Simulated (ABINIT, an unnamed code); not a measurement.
# Excitons of Ca2H6Os (Fm-3m): kernels and approximations, part 2 of 2

Wanted: excitons and ε₂ of Ca2H6Os (Fm-3m), with cost.

ABINIT 10.8.3.22 (patched build) and the unnamed code; PBEsol and many-body steps on it, plane waves. Known limits of the many-body steps: not at the basis limit; no spin polarisation; d states lean on the start; no spin-orbit coupling; coarse k mesh; bindings not settled in the k mesh.

So far. Step 5 (Excitons): The lowest state lies at 2.767 eV, 1.061 eV under the direct gap. Step 6 (Triplet (no exchange term)): The lowest triplet lies at 2.748 eV; without spin-orbit coupling triplets are dark, so no spectrum is read.

### 7. Beyond Tamm-Dancoff

Level of this step: Bethe-Salpeter equation on PBEsol with a scissors shift, plane waves, norm-conserving pseudopotentials (ABINIT).

run.abi reads:

```
acell 3*1.0 Angstrom
rprim 
  -0.000000000000 3.614821300000 3.614821300000
  3.614821300000 -0.000000000000 3.614821300000
  3.614821300000 3.614821300000 -0.000000000000
ntypat 3
znucl 20 1 76
natom 9
typat 1 1 2 2 2 2 2 2 3
xred 
  0.250000000000 0.250000000000 0.250000000000
  0.750000000000 0.750000000000 0.750000000000
  0.762819760000 0.237180240000 0.237180240000
  0.237180240000 0.762819760000 0.762819760000
  0.237180240000 0.762819760000 0.237180240000
  0.762819760000 0.237180240000 0.762819760000
  0.237180240000 0.237180240000 0.762819760000
  0.762819760000 0.762819760000 0.237180240000
  0.000000000000 0.000000000000 0.000000000000
pp_dirpath "pseudos"
pseudos "Ca.upf, H.upf, Os.upf"
ecut 33
ngkpt 2 2 2
nshiftk 1
shiftk 0 0 0
kptopt 1
chksymbreak 0
istwfk *1
occopt 1
irdwfk 1
optdriver 99
bs_calctype 1
mbpt_sciss 1.224 eV
bs_loband 16
nband 26
bs_exchange_term 1
bs_coulomb_term 11
bs_coupling 1
bs_algorithm 1
bs_freq_mesh 0 8 0.05 eV
zcut 0.15 eV
ecuteps 3.6
ecutwfn 16.5
inclvkb 2
irdscr 1
indata_prefix "in"
outdata_prefix "out"
tmpdata_prefix "tmp"
```

On the command line:

```
$ abinit run.abi > log
```

Numbers of over 12 decimals in the logs are rounded to 6 here.

The program printed:

```text
.Version 10.8.3.22 of ABINIT. v10.8.2 released Aug 2026.

 Symmetries : space group Fm -3 m (#225); Bravais cF (face-center cubic)
[... echo of the input left out ...]
== DATASET  1 ==================================================================
-   mpi_nproc: 1, omp_nthreads: -1 (-1 if OMP is not activated)

--- !DatasetInfo
iteration_state: {dtset: 1, }
dimensions: {natom: 9, nkpt: 3, mband: 26, nsppol: 1, nspinor: 1, nspden: 1, mpw: 2085, }
cutoff_energies: {ecut:  16.5, pawecutdg:  -1.0, }
electrons: {nelect:   4.20000000E+01, charge:   0.00000000E+00, occopt:   1.00000000E+00, tsmear:   1.00000000E-02, }

 Exciton: Calculation of dielectric properties by solving the Bethe-Salpeter equation
 in frequency domain and reciprocal space on a transitions basis set.
 Based on a program developed by L. Reining, V. Olevano, F. Sottile,
 S. Albrecht, and G. Onida. Incorporated in ABINIT by M. Giantomassi.

.Using double precision arithmetic ; gwpc =  8

[... cell and pseudopotentials left out ...]
--------------------------------------------------------------------------------

 ==== K-mesh for the wavefunctions ====
 Number of points in the irreducible wedge :     3
[... list of points left out ...]
 Together with 48 symmetry operations and time-reversal symmetry
 yields     8 points in the full Brillouin Zone.

 ==== Q-mesh for the screening function ====
 Number of points in the irreducible wedge :     3
[... list of points left out ...]
 Together with 48 symmetry operations and time-reversal symmetry
 yields     8 points in the full Brillouin Zone.

 vcoul_init : cutoff-mode = AUXILIARY_FUNCTION
 q-points for optical limit:   1
     1)      0.000010    0.000020    0.000030
 setmesh: FFT mesh size selected  =    25x   25x   25
[...]
q = (  0.000000  0.000000  1.255380) [r.l.u.]
 q = ( -0.000000  1.087191  1.087191) [r.l.u.]
 q = (  1.087191  0.000000  1.087191) [r.l.u.]
 q = (  1.087191  1.087191  0.000000) [r.l.u.]
 Number of electrons calculated from density =   41.9867; Expected =   42.0000
 average of density, n =  0.065861
 r_s =    1.5361
 omega_plasma =   24.7553 [eV]

. Writing resonant excitonic Hamiltonian on file out_BSR; file size=   0.00 [Gb].
. Writing coupling excitonic Hamiltonian on file out_BSC; file size=   0.00 [Gb].
. Direct diagonalization of the full excitonic Hamiltonian, Matrix size= 480
. Using LAPACK sequential version to solve FHv = ev with H positive definite.
 First excitonic eigenvalue:    2.77 [eV].
 Last  excitonic eigenvalue:    9.30 [eV].

 GW  direct gap       3.83  0.00 [eV]
 EXC direct gap       2.77  0.00 [eV]
 EXC binding energy   1.06  0.00 [eV]

 Excitonic eigenvalues up to the GW energy gap [eV]
241 (  2.77  0.00)
242 (  2.86  0.00)
243 (  2.86  0.00)
[...]
247 (  3.83  0.00)
248 (  3.83  0.00)

 Macroscopic dielectric function:
 omega [eV] <KS_RPA_nlf>  <GW_RPA_nlf>  <BSE>
   0.0000   3.3583   0.0000   2.8940   0.0000   3.0414  -0.0000
   0.0500   3.3586   0.0015   2.8941   0.0007   3.0415   0.0011
   0.1000   3.3593   0.0030   2.8945   0.0015   3.0421   0.0021
[...]
0.4000   3.3743   0.0121   2.9020   0.0060   3.0528   0.0087
   0.4500   3.3786   0.0137   2.9041   0.0068   3.0559   0.0098

 Writing KS-RPA macroscopic dielectric function without local fields to file: out_RPA_NLF_MDF
 Writing GW-RPA macroscopic dielectric function without local fields to file: out_GW_NLF_MDF
 Writing EXC Macroscopic dielectric function to file: out_EXC_MDF

== END DATASET(S) ==============================================================
================================================================================

 -outvars: echo values of variables after computation  --------
           etotal      0.0000000000E+00
            nband          26
             nkpt           3
          spgroup         225
 [... the other variables as echoed above ...]

 Calculation completed.
```

This step gave:

```yaml
direct_gap_of_the_transition_levels: 3.828 eV
transitions_in_the_window: 240
lowest_state: 2.77 eV
binding_of_the_lowest_state_below_the_direct_gap: 1.058 eV
coulomb_term_of_one_mesh_cell: 0.9497 eV
```

The binding is 1.1 times the screened Coulomb term of one mesh cell (0.95 eV), so it is not shown settled.

The lowest state lies at 2.770 eV, 1.058 eV under the direct gap.

### 8. RPA with local fields (no direct term)

run.abi, as its differences from that of step 7:

```diff
@@ -33,9 +33,9 @@
 mbpt_sciss 1.224 eV
-bs_loband 16
-nband 26
+bs_loband 14
+nband 31
 bs_exchange_term 1
-bs_coulomb_term 11
-bs_coupling 1
-bs_algorithm 1
-bs_freq_mesh 0 8 0.05 eV
+bs_coulomb_term 0
+bs_coupling 0
+bs_algorithm 2
+bs_freq_mesh 0 10 0.1 eV
 zcut 0.15 eV
@@ -45,2 +45,4 @@
 irdscr 1
+bs_haydock_niter 300
+bs_haydock_tol -0.02 0
 indata_prefix "in"
```

On the command line:

```
$ abinit run.abi > log
```

The program printed:

```text
.Version 10.8.3.22 of ABINIT. v10.8.2 released Aug 2026.

 Symmetries : space group Fm -3 m (#225); Bravais cF (face-center cubic)
[... echo of the input left out ...]
== DATASET  1 ==================================================================
-   mpi_nproc: 1, omp_nthreads: -1 (-1 if OMP is not activated)

--- !DatasetInfo
iteration_state: {dtset: 1, }
dimensions: {natom: 9, nkpt: 3, mband: 31, nsppol: 1, nspinor: 1, nspden: 1, mpw: 2085, }
cutoff_energies: {ecut:  16.5, pawecutdg:  -1.0, }
[...]
0.1000   4.3878   0.0035   3.7800   0.0018   3.6130   0.0015
   0.2000   4.3913   0.0071   3.7818   0.0037   3.6145   0.0030
[...]
0.8000   4.4639   0.0299   3.8191   0.0152   3.6452   0.0124
   0.9000   4.4852   0.0342   3.8299   0.0172   3.6540   0.0141

== END DATASET(S) ==============================================================
================================================================================

 -outvars: echo values of variables after computation  --------
           etotal      0.0000000000E+00
            nband          31
             nkpt           3
          spgroup         225
 [... the other variables as echoed above ...]

 Calculation completed.
```

This step gave:

| Quantity | Value |
| --- | --- |
| direct gap of the transition levels | 3.828 eV |
| transitions in the window | 640 |

### 9. Dielectric constant by perturbation theory

This step: unnamed code; DFT, PBEsol, linear response to an electric field, plane waves, PAW.

The response to a uniform field gives ε∞, a yardstick for the screening that GW builds on its mesh.

input.yaml reads:

```yaml
crystal:
  lattice:
    - [0.0, 3.6148213, 3.6148213]
    - [3.6148213, 0.0, 3.6148213]
    - [3.6148213, 3.6148213, 0.0]
  atoms:
    - { symbol: Ca, position: [0.25, 0.25, 0.25] }
    - { symbol: Ca, position: [0.75, 0.75, 0.75] }
    - { symbol: H, position: [0.76281976, 0.23718024, 0.23718024] }
    - { symbol: H, position: [0.23718024, 0.76281976, 0.76281976] }
    - { symbol: H, position: [0.23718024, 0.76281976, 0.23718024] }
    - { symbol: H, position: [0.76281976, 0.23718024, 0.76281976] }
    - { symbol: H, position: [0.23718024, 0.23718024, 0.76281976] }
    - { symbol: H, position: [0.76281976, 0.76281976, 0.23718024] }
    - { symbol: Os, position: [0.0, 0.0, 0.0] }
kpoints:
  mp_grid: { grid: [6, 6, 6] }
hamiltonian:
  xc: pbesol
scf:
  occupations: { method: fixed }
dielectric: {}
```

On the command line:

```
$ dft run input.yaml --threads 1 --pin off --max-ram 1382MiB --backend cpu --events-out ev --progress --plain --runs-dir out
```

The program printed:

```text
Engine: dft, aarch64-unknown-linux-gnu
Pseudopotentials: kind: paw
Pseudopotential: Ca, paw, valence charge 10, recommended cutoff 420 eV (normal), Ca.paw
Pseudopotential: H, paw, valence charge 1, recommended cutoff 420 eV (normal), H.paw
Pseudopotential: Os, paw, valence charge 16, recommended cutoff 420 eV (normal), Os.paw
Functional definition: PBEsol
  exchange = pbesol_x
  correlation = pbesol_c
[...]
site 5:
[...]
site 6:
[...]
site 7:
[...]
-0.00000    0.00000   -0.81496
    site 8:
        -3.05880    0.00000   -0.00000
         0.00000   -3.05880   -0.00000
         0.00000    0.00000   -3.05880
  Z* charge neutrality: 2.233e-4 e pre-enforcement
  solved inside a basis spanned on kpoints, on 6×6×6 k-points, its susceptibility summed on 10×10×10: ε∞ is read to err by 1.2e-2, Z* by 1.7e-2 e (field_mesh: kpoints solves on kpoints); Z* is corrected for what the basis lacks
[key lines of the parts left out:]
SCF converged after 9 iterations
Free energy (F): -14938.095053 eV
Fermi energy:    6.793951 eV
```

Run time: 1.7 min. Hardware: 1 thread; peak memory 0.62 GiB.

The field response gives a mean ε∞ of 4.68, which the model screening below takes as its input.

### 10. Model screening

This step: ABINIT 10.8.3.22 (patched build); Bethe-Salpeter equation on PBEsol with a scissors shift, plane waves, norm-conserving pseudopotentials.

run.abi, as its differences from that of step 8:

```diff
@@ -36,3 +36,3 @@
 bs_exchange_term 1
-bs_coulomb_term 0
+bs_coulomb_term 21
 bs_coupling 0
@@ -44,3 +44,4 @@
 inclvkb 2
-irdscr 1
+mdf_epsinf 4.68
+irdden 1
 bs_haydock_niter 300
```

On the command line:

```
$ abinit run.abi > log
```

The program printed:

```text
.Version 10.8.3.22 of ABINIT. v10.8.2 released Aug 2026.

 Symmetries : space group Fm -3 m (#225); Bravais cF (face-center cubic)
[... echo of the input left out ...]
== DATASET  1 ==================================================================
-   mpi_nproc: 1, omp_nthreads: -1 (-1 if OMP is not activated)

--- !DatasetInfo
iteration_state: {dtset: 1, }
dimensions: {natom: 9, nkpt: 3, mband: 31, nsppol: 1, nspinor: 1, nspden: 1, mpw: 2085, }
cutoff_energies: {ecut:  16.5, pawecutdg:  -1.0, }
[...]
0.1000   4.3878   0.0035   3.7800   0.0018   4.1480   0.0027
   0.2000   4.3913   0.0071   3.7818   0.0037   4.1507   0.0054
[...]
0.8000   4.4639   0.0299   3.8191   0.0152   4.2059   0.0226
   0.9000   4.4852   0.0342   3.8299   0.0172   4.2220   0.0258

== END DATASET(S) ==============================================================
================================================================================

 -outvars: echo values of variables after computation  --------
           etotal      0.0000000000E+00
            nband          31
             nkpt           3
          spgroup         225
 [... the other variables as echoed above ...]

 Calculation completed.
```

This step gave:

```yaml
direct_gap_of_the_transition_levels: 3.828 eV
transitions_in_the_window: 640
coulomb_term_of_one_mesh_cell: 0.9595 eV
```

The ε₂ has structure finer than the step of the table below, so its rows give means over 0.5 eV, whole bins alone (the curve runs from 0 to 10 eV). Peaks (eV: height): BSE 4.90: 10.3, 6.10: 13.5, 7.30: 11.7, 8.50: 4.98; no electron-hole interaction 4.80: 3.35, 5.60: 10.8, 6.90: 14.3, 8.20: 11.0, 9.30: 5.66; Kohn-Sham, no shift 4.40: 11.2, 5.70: 13.8, 7.00: 10.9, 8.10: 5.67.

Mean over the three Cartesian directions of q; broadening 0.15 eV; transition window only. Limits: finite bands, cutoff and mesh; no spin polarisation; d states lean on the start; no spin-orbit coupling; coarse k mesh; exciton not shown settled in the k mesh. The ε₂ by photon energy; means over each step:

```tsv
photon energy (eV)	BSE	no electron-hole interaction	Kohn-Sham, no shift
0.5	0.0138	0.00933	0.0182
1.0	0.0292	0.0194	0.0390
1.5	0.0481	0.0312	0.0664
2.0	0.0743	0.0461	0.109
2.5	0.116	0.0667	0.191
3.0	0.198	0.0983	0.472
3.5	0.504	0.155	2.19
4.0	1.95	0.297	2.75
4.5	2.72	1.31	7.18
5.0	6.92	2.20	3.98
5.5	4.57	6.56	8.59
6.0	10.8	4.49	5.29
6.5	4.62	5.06	4.88
7.0	6.97	9.33	9.61
7.5	9.10	3.58	4.63
8.0	3.29	7.75	4.26
8.5	3.85	7.88	2.86
9.0	2.22	3.25	2.04
9.5	1.48	4.14	0.953
```

### 11. The runs together

```tsv
run	mesh	transitions	broadening (eV)	direct gap (eV)	lowest state (eV)	binding (eV)	mesh cell's term (eV)	tallest peak (eV)	height
excitons	2×2×2	640	0.15	3.828	2.767	1.061	0.950	6.00	12.3
triplet (no exchange term)	2×2×2	240	0.15	3.828	2.748	1.080	0.950	-	-
beyond Tamm-Dancoff	2×2×2	240	0.15	3.828	2.770	1.058	0.950	5.95	11.3
RPA with local fields (no direct term)	2×2×2	640	0.15	3.828	-	-	-	7.10	14.4
model screening	2×2×2	640	0.15	3.828	-	-	0.959	6.10	13.5
```

### 12. What came out

* excitons: lowest state 2.767 eV (not settled in the k mesh)
* triplet (no exchange term): lowest state 2.748 eV (not settled in the k mesh)
* beyond Tamm-Dancoff: lowest state 2.770 eV (not settled in the k mesh)
* RPA with local fields (no direct term): tallest peak 7.1 eV
* model screening: tallest peak 6.1 eV

In words: On the 2×2×2 mesh the lowest exciton lies at 2.767 eV, 1.061 eV below the direct gap; one cell of the mesh carries a screened Coulomb term of 0.95 eV, so this binding is not shown settled. That state is dark or weak; the first strong one lies at 3.957 eV. Bindings below are those of the lowest state. Triplet (no exchange term), against «excitons (2×2×2)»: the lowest state moves by −0.018 eV (keys changed: bs_loband, nband, bs_exchange_term and bs_freq_mesh). Triplets are dark. Beyond Tamm-Dancoff, against «excitons (2×2×2)»: the lowest state stays within 0.01 eV (keys changed: bs_loband, nband, bs_coupling and bs_freq_mesh). RPA with local fields (no direct term), against «excitons (2×2×2)»: the tallest peak goes from 6.00 eV to 7.10 eV (keys changed: bs_coulomb_term, bs_algorithm, bs_haydock_niter and bs_haydock_tol). Model screening, against «excitons (2×2×2)»: the tallest peak goes from 6.00 eV to 6.10 eV (keys changed: bs_coulomb_term, bs_algorithm, irdscr, mdf_epsinf, irdden, bs_haydock_niter and bs_haydock_tol). For «beyond Tamm-Dancoff» the program prints the energy to 0.01 eV alone, so further digits and smaller shifts mean nothing. A rigid shift treats all transitions alike. In the G0W0 table the openings from the upper filled bands to the empty bands at the same k run from +1.22 to +1.98 eV (median +1.98), where the shift is +1.22 eV, so peaks stand off by such differences. Lines within a few meV of each other can be one level split by numerical noise, or distinct levels. Screening is static and electronic alone, and only transitions inside the band window count. The 2×2×2 mesh is coarse for this cell, which bears on the long-range parts of exchange and screening. The runs have no spin polarisation. For a closed low-spin shell that is the natural state; where a d or f shell is open it is a constraint, and the gap is then not the crystal's own. With d states at the gap, one-shot GW leans hard on its start. The many-body steps are scalar-relativistic: spin-orbit coupling is not in them.

[Paths, hosts, dates, memory and timing lines, banners, echoed tables and standing remarks are left out of the program output.]

[Logs are printed without paths, hosts, clocks, repeated set-up lines and the standing remarks that a program may print on its own settings, such as how far it seeks lower states.]

[Runs of the session that timed out or met a known fault of the program may be left out.]

[Hosts, paths, dates, database ids (printed as entryN), source tags and the programs' standing remarks are cut or masked in the printed files.]

[G0W0 gaps are taken among the corrected bands and points alone; a level outside them can change the order at an edge.]

[Where the unnamed code stands beside ABINIT at settings called matched, ABINIT's density can come from a denser mesh and the files from another edition; pairs whose starting gaps differed by over 0.03 eV were left out, so agreement reads better than it is.]
